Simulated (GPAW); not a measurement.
# ZrO2 (Cubic zirconia, Fm-3m): the Zr L₃ absorption edge, part 3 of 4

Aim: the dependence of the Zr L₃ near-edge features of ZrO2 (Cubic zirconia, Fm-3m) on volume.

GPAW 26.7.0; X-ray absorption from dipole matrix elements to empty bands, plane-wave PAW PBE.

So far. Step 4 (Spectrum with FCH, Zr atom 1): The energy difference (zero at 2243 eV) isn't read as a photon energy: for so heavy an absorber the terms left out (core spin–orbit splitting, the hole's spin, the functional's error) amount to tens of eV or more. Step 6 (Spectrum with FCH, Zr atom 1): Against the first run the r.m.s. difference is 18 %. The highest intensity below 24 eV goes from 2.6 eV (4.84) to 3.2 eV (4.53).

The database entry behind the starting cell differs from later determinations by our own check (about 0.5 % short), so it need not match the best structure at ambient conditions.

## 7. Reference energy of the supercell

Level of this step: plane-wave PAW DFT, PBE, self-consistent field (GPAW).

The cell changes for the next run, so it gets a reference energy of its own.

The cell differs from the one that the last finished run ended in (a 6.083 → 6.147 Å, b 6.083 → 6.147 Å, c 6.083 → 6.147 Å).

scf.py reads:

```python
import numpy as np
from ase import Atoms
from ase.parallel import parprint, paropen
from gpaw import GPAW, PW, FermiDirac, Mixer, MixerDif, setup_paths
from gpaw.test import gen
setup_paths.insert(0, '.')
gen('Zr', name='nch2p', xcname='PBE', corehole=(2, 1, 0), write_xml=True)
from gpaw.mpi import world
world.barrier()

atoms = Atoms('Zr6O12',
    cell=[[2.50939219, 5.01878438, 2.50939219],
     [5.01878438, -2.50939219, -2.50939219],
     [-2.50939219, 5.01878438, -2.50939219]],
    scaled_positions=[[0, 0, 0],
     [0.5, 0.33333333, 0.16666667],
     [0, 0.66666667, 0.33333333],
     [0, 0.33333333, 0.66666667],
     [0.5, 0.66666667, 0.83333333],
     [0.5, 0, 0.5],
     [0.125, 0, 0.625],
     [0.625, 0.33333333, 0.79166667],
     [0.125, 0.66666667, 0.95833333],
     [0.125, 0.33333333, 0.29166667],
     [0.625, 0.66666667, 0.45833333],
     [0.625, 0, 0.125],
     [0.375, 0, 0.875],
     [0.875, 0.33333333, 0.04166667],
     [0.375, 0.66666667, 0.20833333],
     [0.375, 0.33333333, 0.54166667],
     [0.875, 0.66666667, 0.70833333],
     [0.875, 0, 0.375]],
    pbc=True)
atoms.calc = calc = GPAW(legacy_gpaw=True, mode=PW(500, force_complex_dtype=True), xc='PBE', setups={0: 'nch2p'},
    kpts={'size': (3, 4, 4), 'gamma': True}, occupations=FermiDirac(0.02),
    charge=0, mixer=Mixer(0.1, 5, 50), maxiter=150,
    convergence={'density': 0.0001, 'eigenstates': 1e-6}, txt='scf.txt')
energy = atoms.get_potential_energy() + calc.get_reference_energy()
ef = calc.get_fermi_level()
out = dict(energy=energy, fermi=ef, forces=atoms.get_forces().tolist())
parprint(f'all-electron energy {energy:.4f} eV, Fermi level {ef:.4f} eV')
ev = np.array([[calc.get_eigenvalues(k, s) for k in range(len(calc.get_ibz_k_points()))] for s in range(calc.get_number_of_spins())])
out['homo'], out['lumo'], out['counts'] = ev[ev < ef].max(), ev[ev > ef].min(), sorted(set((ev < ef).sum((0, 2)).tolist()))
out['filled'] = (ev[:, 0] < ef).sum(1).tolist()
import json
with paropen('out.json', 'w') as f:
    json.dump(out, f)
```

On the command line:

```console
$ OMP_NUM_THREADS=1 mpirun -n 4 gpaw python scf.py
```

Numbers of over 12 decimals in the logs are rounded to 6 here.

Log:

```text
Input parameters:
  convergence: {density: 0.0001,
                eigenstates: 1e-06}
  kpts: {gamma: True,
         size: (3, 4, 4)}
  maxiter: 150
  mixer: {backend: pulay,
          beta: 0.1,
          method: separate,
          nmaxold: 5,
          weight: 50}
  mode: {ecut: 500.0,
         force_complex_dtype: True,
         name: pw}
  occupations: {fixmagmom: False,
                name: fermi-dirac,
[...]
5s(2) :    -0.163087     0.972622
4p(6) :    -1.193129     0.434398
5p(0) :    -0.054032     0.977155
4d(2) :    -0.132306     0.812057
*d    :     0.867694
--------------------------------

Diagonalizing with gridspacing h=0.050

state   all-electron     PAW
-------------------------------
4s:      -2.002043    -2.002539
4p:      -1.193129    -1.193849
4d:      -0.132306    -0.132763
*f:                    0.061535
-------------------------------
all-electron energy -612014.1479 eV, Fermi level 9.5275 eV
[key lines of the parts left out:]
Converged after 15 iterations.
Dipole moment: (-0.000000, 0.000000, 0.000000) |e|*Ang
Free energy:   -162.491876
Fermi level: 9.52750
```

It took 56 s on 4 MPI ranks of Intel Xeon Platinum 8488C (Sapphire Rapids), shared host; peak memory 0.36 GiB; 3.7 min of CPU time.

Reference energy: -612014.148 eV with the cores included.

## 8. Spectrum with FCH, Zr atom 1

Shorter bonds are expected to push antibonding states and scattering resonances up, and longer ones down; the cell is scaled to test that.

Changed against the first core-hole run: volume scale from 1 to 0.97.

xas.py reads:

```python
import numpy as np
from ase import Atoms
from ase.parallel import parprint, paropen
from gpaw import GPAW, PW, FermiDirac, Mixer, MixerDif, setup_paths
from gpaw.test import gen
setup_paths.insert(0, '.')
gen('Zr', name='fch2p', xcname='PBE', corehole=(2, 1, 1), write_xml=True)
from gpaw.mpi import world
world.barrier()

atoms = Atoms('Zr6O12',
    cell=[[2.50939219, 5.01878438, 2.50939219],
     [5.01878438, -2.50939219, -2.50939219],
     [-2.50939219, 5.01878438, -2.50939219]],
    scaled_positions=[[0, 0, 0],
     [0.5, 0.33333333, 0.16666667],
     [0, 0.66666667, 0.33333333],
     [0, 0.33333333, 0.66666667],
     [0.5, 0.66666667, 0.83333333],
     [0.5, 0, 0.5],
     [0.125, 0, 0.625],
     [0.625, 0.33333333, 0.79166667],
     [0.125, 0.66666667, 0.95833333],
     [0.125, 0.33333333, 0.29166667],
     [0.625, 0.66666667, 0.45833333],
     [0.625, 0, 0.125],
     [0.375, 0, 0.875],
     [0.875, 0.33333333, 0.04166667],
     [0.375, 0.66666667, 0.20833333],
     [0.375, 0.33333333, 0.54166667],
     [0.875, 0.66666667, 0.70833333],
     [0.875, 0, 0.375]],
    pbc=True)
atoms.calc = calc = GPAW(legacy_gpaw=True, mode=PW(500, force_complex_dtype=True), xc='PBE', setups={0: 'fch2p'},
    kpts={'size': (3, 4, 4), 'gamma': True}, occupations=FermiDirac(0.02),
    charge=0, mixer=Mixer(0.1, 5, 50), maxiter=150,
    convergence={'density': 0.0001, 'eigenstates': 1e-6}, txt='scf.txt')
energy = atoms.get_potential_energy() + calc.get_reference_energy()
ef = calc.get_fermi_level()
out = dict(energy=energy, fermi=ef, forces=atoms.get_forces().tolist())
parprint(f'all-electron energy {energy:.4f} eV, Fermi level {ef:.4f} eV')
ev = np.array([[calc.get_eigenvalues(k, s) for k in range(len(calc.get_ibz_k_points()))] for s in range(calc.get_number_of_spins())])
out['homo'], out['lumo'], out['counts'] = ev[ev < ef].max(), ev[ev > ef].min(), sorted(set((ev < ef).sum((0, 2)).tolist()))
out['filled'] = (ev[:, 0] < ef).sum(1).tolist()

from ase.units import Ha
from gpaw.xas import dipole_matrix_elements
nb = int(calc.get_number_of_electrons() / 2) + 146
top, nb = nb, nb + 8 + nb // 12
nscf = calc.fixed_density(kpts={'size': (4, 5, 5), 'gamma': True}, nbands=nb,
    convergence={'bands': top, 'eigenstates': 5e-3}, maxiter=60, txt='nscf.txt')
cell = atoms.cell.array
ops = [cell.T @ U.T @ np.linalg.inv(cell.T) for U in nscf.wfs.kd.symmetry.op_scc]
filled = [72]  # bands filled in the ground state, by spin
E = np.arange(-6, 34, 0.1)
fwhm = np.interp(E, [4, 25], [1.57, 3.5])
Y, X, zero, highest = 0, 0, 1e9, 1e9
for spin in range(nscf.get_number_of_spins()):
    wfs = nscf.wfs
    mine = wfs.bd.get_slice()  # this rank's bands
    A = dipole_matrix_elements(wfs.setups[0])
    eps = np.zeros((wfs.kd.nibzkpts, nb))
    d = np.zeros((3, A.shape[1], wfs.kd.nibzkpts, nb), complex)
    for kpt in wfs.kpt_u:
        if kpt.s == spin and 0 in kpt.P_ani:
            eps[kpt.k, mine] = kpt.eps_n * Ha
            d[:, :, kpt.k, mine] = (kpt.weight * wfs.nspins / 2) ** 0.5 * np.inner(A, kpt.P_ani[0])
    world.sum(eps)
    world.sum(d)
    T = np.einsum('amkn,bmkn->abkn', d, d.conj()).real
    T = sum(np.einsum('ai,ijkn,bj->abkn', R, T, R) for R in ops) / len(ops)
    empty = np.ones_like(eps, bool) & (np.arange(nb) >= filled[spin])
    zero, highest = min(zero, eps[empty].min()), min(highest, eps[:, top - 1].min())
    lines = [(eps, T, empty)] if spin == 0 else lines + [(eps, T, empty)]
for eps, T, empty in lines:
    f = np.einsum('aakn->akn', T).reshape(3, -1)
    x = eps.ravel() - zero
    w = np.interp(x, E, fwhm) / 2.35482
    g = np.exp(-0.5 * ((E[:, None] - x) / w) ** 2) / (w * (2 * np.pi) ** 0.5)
    Y = Y + (f * empty.ravel()) @ g.T
    X = X + (f * ~empty.ravel()) @ g.T
out.update(E=E.round(2).tolist(), xas=Y.tolist(), xes=X.tolist(), zero=zero, valid=highest - zero, nk=len(eps), nb=nb)
for i in range(0, len(E), 10):
    parprint(f'{E[i]:7.2f}', *(f'{v:10.3e}' for v in Y[:, i]))
import json
with paropen('out.json', 'w') as f:
    json.dump(out, f)
```

On the command line:

```console
$ OMP_NUM_THREADS=1 mpirun -n 4 gpaw python xas.py
```

Log:

```text
Input parameters:
  convergence: {density: 0.0001,
                eigenstates: 1e-06}
  kpts: {gamma: True,
         size: (3, 4, 4)}
  maxiter: 150
  mixer: {backend: pulay,
          beta: 0.1,
          method: separate,
          nmaxold: 5,
          weight: 50}
  mode: {ecut: 500.0,
         force_complex_dtype: True,
         name: pw}
  occupations: {fixmagmom: False,
                name: fermi-dirac,
[...]
*d    :     0.479607
--------------------------------

Diagonalizing with gridspacing h=0.050

state   all-electron     PAW
-------------------------------
4s:      -2.561852    -2.562342
4p:      -1.711222    -1.711912
4d:      -0.520393    -0.521026
*f:                   -0.034604
-------------------------------
all-electron energy -609781.3320 eV, Fermi level 9.3570 eV
[...]
32.00  1.118e-05  1.114e-05  1.118e-05
  33.00  1.127e-05  1.130e-05  1.127e-05
[key lines of the parts left out:]
Converged after 19 iterations.
Dipole moment: (-0.000000, 0.000000, 0.000000) |e|*Ang
Free energy:   -181.830939
Fermi level: 9.35704
```

Run time: 3.5 min. Hardware: 4 MPI ranks; peak memory 0.67 GiB.

| E (eV) | first run | this run |
| --- | --- | --- |
| -2.0 | 0.02 | 0.02 |
| -1.0 | 0.84 | 0.81 |
| 0.0 | 4.11 | 4.04 |
| 1.0 | 2.86 | 2.75 |
| 2.0 | 3.96 | 3.49 |
| 3.0 | 4.59 | 4.63 |
| 4.0 | 1.95 | 2.47 |
| 5.0 | 0.46 | 0.50 |
| 6.0 | 0.45 | 0.46 |
| 7.0 | 0.28 | 0.33 |
| 8.0 | 0.15 | 0.18 |
| 9.0 | 0.15 | 0.15 |
| 10.0 | 0.17 | 0.18 |
| 11.0 | 0.18 | 0.17 |
| 12.0 | 0.19 | 0.17 |
| 13.0 | 0.20 | 0.19 |
| 14.0 | 0.18 | 0.19 |
| 15.0 | 0.19 | 0.19 |
| 16.0 | 0.28 | 0.25 |
| 17.0 | 0.42 | 0.38 |
| 18.0 | 0.55 | 0.52 |
| 19.0 | 0.57 | 0.58 |
| 20.0 | 0.48 | 0.51 |
| 21.0 | 0.37 | 0.39 |
| 22.0 | 0.31 | 0.31 |
| 23.0 | 0.31 | 0.29 |
| 24.0 | 0.36 | 0.33 |
| 25.0 | 0.42 | 0.39 |
| 26.0 | 0.43 | 0.43 |
| 27.0 | 0.40 | 0.41 |
| 28.0 | 0.39 | 0.38 |
| 29.0 | 0.42 | 0.39 |
| 30.0 | 0.49 | 0.45 |
| 31.0 | 0.56 | 0.52 |
| 32.0 | 0.59 | 0.57 |

Against the first run the r.m.s. difference is 9 %. The highest intensity below 24 eV goes from 2.6 eV (4.84) to 2.8 eV (4.66).

The photon energy of the zero moves by -0.11 eV.

## 9. Supercell without a hole, the energy reference

The cell changes for the next run, so it gets a reference energy of its own.

The cell differs from the one that the last finished run ended in (a 6.147 → 6.271 Å, b 6.147 → 6.271 Å, c 6.147 → 6.271 Å).

scf.py: that of step 7 with these lines changed.

```diff
@@ -11,5 +11,5 @@
 atoms = Atoms('Zr6O12',
-    cell=[[2.50939219, 5.01878438, 2.50939219],
-     [5.01878438, -2.50939219, -2.50939219],
-     [-2.50939219, 5.01878438, -2.50939219]],
+    cell=[[2.56010064, 5.12020128, 2.56010064],
+     [5.12020128, -2.56010064, -2.56010064],
+     [-2.56010064, 5.12020128, -2.56010064]],
     scaled_positions=[[0, 0, 0],
```

On the command line:

```console
$ OMP_NUM_THREADS=1 mpirun -n 4 gpaw python scf.py
```

Log:

```text
Input parameters:
  convergence: {density: 0.0001,
                eigenstates: 1e-06}
  kpts: {gamma: True,
         size: (3, 4, 4)}
  maxiter: 150
  mixer: {backend: pulay,
          beta: 0.1,
          method: separate,
          nmaxold: 5,
          weight: 50}
  mode: {ecut: 500.0,
         force_complex_dtype: True,
         name: pw}
  occupations: {fixmagmom: False,
                name: fermi-dirac,
[...]
5s(2) :    -0.163087     0.972622
4p(6) :    -1.193129     0.434398
5p(0) :    -0.054032     0.977155
4d(2) :    -0.132306     0.812057
*d    :     0.867694
--------------------------------

Diagonalizing with gridspacing h=0.050

state   all-electron     PAW
-------------------------------
4s:      -2.002043    -2.002539
4p:      -1.193129    -1.193849
4d:      -0.132306    -0.132763
*f:                    0.061535
-------------------------------
all-electron energy -612014.4964 eV, Fermi level 8.7501 eV
[key lines of the parts left out:]
Converged after 22 iterations.
Dipole moment: (-0.000000, 0.000000, 0.000000) |e|*Ang
Free energy:   -162.840366
Fermi level: 8.75009
```

Wall time 88 s (4 MPI ranks); peak memory 0.39 GiB; 5.8 min of CPU time.

Reference energy: -612014.496 eV with the cores included.

## 10. Spectrum with FCH, Zr atom 1

Shorter bonds are expected to push antibonding states and scattering resonances up, and longer ones down; the cell is scaled to test that.

Changed against the first core-hole run: volume scale from 1 to 1.03.

xas.py: that of step 8 with these lines changed.

```diff
@@ -11,5 +11,5 @@
 atoms = Atoms('Zr6O12',
-    cell=[[2.50939219, 5.01878438, 2.50939219],
-     [5.01878438, -2.50939219, -2.50939219],
-     [-2.50939219, 5.01878438, -2.50939219]],
+    cell=[[2.56010064, 5.12020128, 2.56010064],
+     [5.12020128, -2.56010064, -2.56010064],
+     [-2.56010064, 5.12020128, -2.56010064]],
     scaled_positions=[[0, 0, 0],
@@ -47,3 +47,3 @@
 from gpaw.xas import dipole_matrix_elements
-nb = int(calc.get_number_of_electrons() / 2) + 146
+nb = int(calc.get_number_of_electrons() / 2) + 153
 top, nb = nb, nb + 8 + nb // 12
```

On the command line:

```console
$ OMP_NUM_THREADS=1 mpirun -n 4 gpaw python xas.py
```

Log:

```text
Input parameters:
  convergence: {density: 0.0001,
                eigenstates: 1e-06}
  kpts: {gamma: True,
         size: (3, 4, 4)}
  maxiter: 150
  mixer: {backend: pulay,
          beta: 0.1,
          method: separate,
          nmaxold: 5,
          weight: 50}
  mode: {ecut: 500.0,
         force_complex_dtype: True,
         name: pw}
  occupations: {fixmagmom: False,
                name: fermi-dirac,
[...]
*d    :     0.479607
--------------------------------

Diagonalizing with gridspacing h=0.050

state   all-electron     PAW
-------------------------------
4s:      -2.561852    -2.562342
4p:      -1.711222    -1.711912
4d:      -0.520393    -0.521026
*f:                   -0.034604
-------------------------------
all-electron energy -609780.5342 eV, Fermi level 8.6028 eV
[...]
32.00  1.153e-05  1.156e-05  1.153e-05
  33.00  1.093e-05  1.101e-05  1.093e-05
[key lines of the parts left out:]
Converged after 20 iterations.
Dipole moment: (-0.000000, 0.000000, 0.000000) |e|*Ang
Free energy:   -181.033071
Fermi level: 8.60282
```

The job ended after 4.3 min (4 MPI ranks; peak memory 0.72 GiB; 17 min of CPU time).

| E (eV) | first run | this run |
| --- | --- | --- |
| -2.0 | 0.02 | 0.02 |
| -1.0 | 0.84 | 0.88 |
| 0.0 | 4.11 | 4.18 |
| 1.0 | 2.86 | 3.02 |
| 2.0 | 3.96 | 4.40 |
| 3.0 | 4.59 | 4.41 |
| 4.0 | 1.95 | 1.54 |
| 5.0 | 0.46 | 0.46 |
| 6.0 | 0.45 | 0.43 |
| 7.0 | 0.28 | 0.23 |
| 8.0 | 0.15 | 0.12 |
| 9.0 | 0.15 | 0.14 |
| 10.0 | 0.17 | 0.18 |
| 11.0 | 0.18 | 0.19 |
| 12.0 | 0.19 | 0.20 |
| 13.0 | 0.20 | 0.19 |
| 14.0 | 0.18 | 0.16 |
| 15.0 | 0.19 | 0.20 |
| 16.0 | 0.28 | 0.30 |
| 17.0 | 0.42 | 0.45 |
| 18.0 | 0.55 | 0.57 |
| 19.0 | 0.57 | 0.56 |
| 20.0 | 0.48 | 0.45 |
| 21.0 | 0.37 | 0.35 |
| 22.0 | 0.31 | 0.31 |
| 23.0 | 0.31 | 0.33 |
| 24.0 | 0.36 | 0.39 |
| 25.0 | 0.42 | 0.44 |
| 26.0 | 0.43 | 0.43 |
| 27.0 | 0.40 | 0.40 |
| 28.0 | 0.39 | 0.41 |
| 29.0 | 0.42 | 0.46 |
| 30.0 | 0.49 | 0.54 |
| 31.0 | 0.56 | 0.59 |
| 32.0 | 0.59 | 0.60 |

The scaled spectrum changes by 8 % r.m.s. The highest intensity below 24 eV goes from 2.6 eV (4.84) to 2.4 eV (5.00).

The photon energy of the zero moves by +0.10 eV.

## 11. Reference energy of the supercell

The cell changes for the next run, so it gets a reference energy of its own.

The cell differs from the one that the last finished run ended in (a 6.271 → 6.331 Å, b 6.271 → 6.331 Å, c 6.271 → 6.331 Å).

scf.py: that of step 9 with these lines changed.

```diff
@@ -11,5 +11,5 @@
 atoms = Atoms('Zr6O12',
-    cell=[[2.56010064, 5.12020128, 2.56010064],
-     [5.12020128, -2.56010064, -2.56010064],
-     [-2.56010064, 5.12020128, -2.56010064]],
+    cell=[[2.5847185, 5.16943701, 2.5847185],
+     [5.16943701, -2.5847185, -2.5847185],
+     [-2.5847185, 5.16943701, -2.5847185]],
     scaled_positions=[[0, 0, 0],
```

On the command line:

```console
$ OMP_NUM_THREADS=1 mpirun -n 4 gpaw python scf.py
```

Log:

```text
Input parameters:
  convergence: {density: 0.0001,
                eigenstates: 1e-06}
  kpts: {gamma: True,
         size: (3, 4, 4)}
  maxiter: 150
  mixer: {backend: pulay,
          beta: 0.1,
          method: separate,
          nmaxold: 5,
          weight: 50}
  mode: {ecut: 500.0,
         force_complex_dtype: True,
         name: pw}
  occupations: {fixmagmom: False,
                name: fermi-dirac,
[...]
5s(2) :    -0.163087     0.972622
4p(6) :    -1.193129     0.434398
5p(0) :    -0.054032     0.977155
4d(2) :    -0.132306     0.812057
*d    :     0.867694
--------------------------------

Diagonalizing with gridspacing h=0.050

state   all-electron     PAW
-------------------------------
4s:      -2.002043    -2.002539
4p:      -1.193129    -1.193849
4d:      -0.132306    -0.132763
*f:                    0.061535
-------------------------------
all-electron energy -612014.3012 eV, Fermi level 8.4871 eV
[key lines of the parts left out:]
Converged after 26 iterations.
Dipole moment: (-0.000000, 0.000000, 0.000000) |e|*Ang
Free energy:   -162.645187
Fermi level: 8.48714
```

Run time: 2.3 min. Hardware: 4 MPI ranks; peak memory 0.41 GiB.

Reference energy: -612014.301 eV with the cores included.

(Continued in part 4 of 4.)

[Banner, clock and machine lines of the logs are left out without a mark of their own.]

[Logs are printed without paths, hosts, clocks, repeated set-up lines and the standing remarks that a program may print on its own settings, such as how far it seeks lower states.]

[Hosts, paths, dates, database ids (printed as entryN), source tags and the programs' standing remarks are cut or masked in the printed files.]

[Lists of maxima count a maximum above −3 eV only where it reaches 4 % of the highest in the window and stands out from its surroundings by 2 % of it (1.5 % where it reaches 55 %); shoulders and weaker maxima are passed over, and of the rest the first, up to two pre-edge ones and the few strongest are named.]
